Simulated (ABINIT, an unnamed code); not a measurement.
An input for ABINIT 10.8.3 (Rb3Sb (Fm-3m)):

```
acell 3*1.0 Angstrom
rprim 
  0.000000000000 4.431586290100 4.431586290100
  4.431586290100 0.000000000000 4.431586290100
  4.431586290100 4.431586290100 0.000000000000
ntypat 2
znucl 37 51
natom 4
typat 1 1 1 2
xred 
  0.000000000000 0.000000000000 0.000000000000
  0.750000000000 0.750000000000 0.750000000000
  0.250000000000 0.250000000000 0.250000000000
  0.500000000000 0.500000000000 0.500000000000
pp_dirpath "pseudos"
pseudos "Rb.upf, Sb.upf"
ecut 40
ngkpt 4 4 4
nshiftk 1
shiftk 0.11 0.21 0.31
kptopt 3
chksymbreak 0
istwfk *1
occopt 1
irdwfk 1
optdriver 99
bs_calctype 1
mbpt_sciss 0.588 eV
bs_loband 23
nband 36
bs_exchange_term 1
bs_coulomb_term 21
bs_coupling 0
bs_algorithm 2
bs_freq_mesh 0 7 0.05 eV
zcut 0.15 eV
ecuteps 3
ecutwfn 20
inclvkb 2
mdf_epsinf 8.48
irdden 1
bs_haydock_niter 300
bs_haydock_tol -0.02 0
indata_prefix "in"
outdata_prefix "out"
tmpdata_prefix "tmp"
```

```sh
OMP_NUM_THREADS=1 mpirun -n 4 abinit run.abi > log
```

Estimate wall time and host memory on 4 MPI ranks of Arm Neoverse V1, shared host.

It took 7.1 min; on shared hardware allow 3.5 min to 14 min. Peak host memory was 3.8 GiB.

The kernel grows as the square of the matrix size, and full diagonalisation as its cube.

[Paths, hosts, dates, memory and timing lines, banners, echoed tables and standing remarks are left out of the program output.]

[Logs are printed without paths, hosts, clocks, repeated set-up lines and the standing remarks that a program may print on its own settings, such as how far it seeks lower states.]

[Runs of the session that timed out or met a known fault of the program may be left out.]

[Hosts, paths, dates, database ids (printed as entryN), source tags and the programs' standing remarks are cut or masked in the printed files.]

[G0W0 gaps are taken among the corrected bands and points alone; a level outside them can change the order at an edge.]

[Where the unnamed code stands beside ABINIT at settings called matched, ABINIT's density can come from a denser mesh and the files from another edition; pairs whose starting gaps differed by over 0.03 eV were left out, so agreement reads better than it is.]
